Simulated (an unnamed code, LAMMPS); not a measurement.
# Settings and their price: amorphous 37Ga2O3-63Al2O3 (mol %) (135 atoms)

Density of this cell: 4.44 g/cm³. The cell holds 135 atoms: 20 Ga, 34 Al and 81 O. Cell: a = 11.052 Å, b = 11.052 Å, c = 11.052 Å, α = 90.0°, β = 90.0°, γ = 90.0°. 135 atoms (20 Fe, 34 Al, 81 O) placed at random at 3.55 g/cm³, melted at 5000 K for 10 ps at fixed volume with the Morse and Coulomb pair potential with partial charges (Pedone, Malavasi, Menziani, Cormack and Segre, J. Phys. Chem. B 110, 11780 (2006)). Quenched from 5000 K to 300 K at 50 K/ps and fixed volume, held 10 ps at zero pressure, then minimised at fixed cell. Then Fe was replaced by Ga and the cell scaled by 1.006 (the potential has no terms for the new elements, so the cell is a start for a DFT relaxation).

Geometry: as built.

Reference run: Kohn-Sham DFT, PBE, PAW (set soft_2), plane waves (unnamed code), cutoff 420 eV, Γ point, fixed occupations.

* r.m.s. force component: 0.5968 eV/Å
* pressure: 7.367 GPa
* gap (highest filled to lowest empty level): 2.415 eV
* SCF cycles: 10
* time: 46 s on 4 threads of Arm Neoverse V1, shared host

Q: Estimate how much each variant changes the results, and its time and memory.
- functional HSE06
- functional r2SCAN (500 eV)
- functional LDA
- functional PBEsol

Each row is set against the plane-wave reference (Kohn-Sham DFT, PBE, PAW (set soft_2), plane waves; r.m.s. force component 0.597 eV/Å). Times are for 4 threads of Arm Neoverse V1, shared host. The reference's time includes grids, which some other runs skip.

| run | Δ force, r.m.s. (meV/Å) | share of r.m.s. force (%) | Δ pressure (GPa) | Δ gap (eV) | cycles | time | host memory (GiB) |
| --- | --- | --- | --- | --- | --- | --- | --- |
| reference | - | - | - | - | 10 | 46 s | 2.2 |
| functional HSE06 | 110 | 18.4 | -7.50 | 1.73 | 20 | 12 min | 5.8 |
| functional r2SCAN (500 eV) | 86.0 | 14.4 | -7.03 | 0.619 | 9 | 81 s | 4.1 |
| functional LDA | 100 | 16.8 | -11.5 | -0.0898 | 10 | 40 s | 2.1 |
| functional PBEsol | 46.9 | 7.86 | -5.45 | -0.0726 | 10 | 42 s | 2.2 |

Among the changes of functional, dispersion, potentials or spin set against this reference, functional HSE06 moves the forces most, by 110 meV/Å r.m.s. (18 %). The gap changes by +1.73 eV with HSE06. 

[Hosts, paths, dates, database ids (printed as entryN), source tags and the programs' standing remarks are cut or masked in the printed files.]
